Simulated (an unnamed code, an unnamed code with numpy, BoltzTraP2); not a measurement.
## AlP: |S| of holes against n = N_ionised, fitted and tested on a withheld row

The database entry behind the starting cell differs from later determinations by our own check (0.1 to 0.3 % short, probably kX units), so it need not match the best structure at ambient conditions.

System: AlP, 1 Al and 1 P in the cell, space group F-43m. Cell as run: a = 3.854, b = 3.854, c = 3.854 Å, angles 60.0, 60.0, 60.0°, 2 atoms. From the study “AlP: polar coupling, polarons and model mobilities”.

Method: DFT LDA, scalar-relativistic, plane waves, PAW (unnamed code). Settings shared by all rows: cutoff 420 eV. The relaxation-time mobilities include in-scattering, computed again from the inputs after a first pass without it. The continuum model cannot tell whether a carrier traps itself on a few atoms, as holes do in many halides and oxides. Two models stand side by side: the polaron model dresses the carrier and counts polar modes alone, while the relaxation-time model keeps the bare mass and adds acoustic and impurity scattering, so their mobilities need not agree. Hellwarth's formula also reads low where kT is well under the phonon energy, by about 3kT/2ħω. These are closed-form models on parabolic, isotropic bands, good for trends.

Parabolic valleys; elastic rates added, polar scattering with in-scattering (Rode's ladder).

Results; the value marked ? is withheld:

| n = N_ionised (cm⁻³) | \|S\| of holes (μV/K) |
| --- | --- |
| 1.000e15 | 1146 |
| 1.000e16 | 949 |
| 1.000e17 | 757 |
| 1.000e18 | 577 |
| 1.000e19 | ? |
| 1.000e20 | 205 |

**Question.** What |S| of holes should the row at n = N_ionised = 1.000e19 cm⁻³ hold? Fit a suitable law to the other rows.

**Law.** For a non-degenerate semiconductor the Seebeck coefficient moves by (k/e) ln 10 = 198 μV/K for each decade of carriers, a straight line in log10 n. Only rows with |S| over 200 μV/K (a picked bound, near the onset of degeneracy) and past any maximum of |S| are used. In symbols, S = c0 + c1 log10 n, with |S| of holes in μV/K.

**Fit.** Least squares on 5 rows: the means are 17.2 for log10 n and 726.8 for the value; the sums about the means are Sxx = 14.8 and Sxy = -2775.8. So c1 = Sxy/Sxx = -187.55 and c0 = 726.8 − c1 × 17.2 = 3952.73.

| n = N_ionised (cm⁻³) | log10 n | computed | fit | computed − fit |
| --- | --- | --- | --- | --- |
| 1.000e15 | 15 | 1146 | 1139.5 | 6.5 |
| 1.000e16 | 16 | 949 | 951.9 | -2.9 |
| 1.000e17 | 17 | 757 | 764.4 | -7.4 |
| 1.000e18 | 18 | 577 | 576.8 | 0.2 |
| 1.000e20 | 20 | 205 | 201.7 | 3.3 |

The slope is -188 μV/K a decade, 95 % of the non-degenerate 198.

**Prediction.** At n = N_ionised = 1.000e19 cm⁻³, log10 n = 19, so the law predicts 389.3 μV/K. The computed value is 401 μV/K, 11.7 above the prediction (3.0 % of it). The row lies between fitted rows, so this is an interpolation. The miss is 2.4 times the rms residual of the fit, 4.8.

Measured cost of this study's runs, whether or not they are used above (LDA, AlP, 2 atoms), all on 2 threads of Arm Neoverse V1, shared host:

| program | run | k-mesh | cutoff | dense mesh | runs | wall time |
| --- | --- | --- | --- | --- | --- | --- |
| unnamed code | SCF | 6×6×6 | 420 eV | – | 1 | 1.1 s |
| unnamed code | SCF | 8×8×8 | 420 eV | – | 1 | 0.97 s |
| unnamed code | SCF, dense-mesh levels and bands, from a saved state | 8×8×8 | 420 eV | 20×20×20 | 1 | 5 s |
| unnamed code | SCF and states at listed k-points, from a saved state | 8×8×8 | 420 eV | – | 1 | 2.5 s |
| BoltzTraP2 | BoltzTraP2 interpolation and integration | – | – | 20×20×20 | 1 | 7.1 s |
| unnamed code | SCF and states at listed k-points | 8×8×8 | 420 eV | – | 4 | 1.2 to 2.1 s each |
| unnamed code | relaxation of atoms and states at listed k-points | 8×8×8 | 420 eV | – | 2 | 5.4 to 5.5 s each |
| unnamed code | relaxation of atoms | 8×8×8 | 420 eV | – | 1 | 5.3 s |
| unnamed code | DFPT phonons | 8×8×8 | 420 eV | – | 1 | 13 s |

[Hosts, paths, dates, database ids (printed as entryN), source tags and the programs' standing remarks are cut or masked in the printed files.]
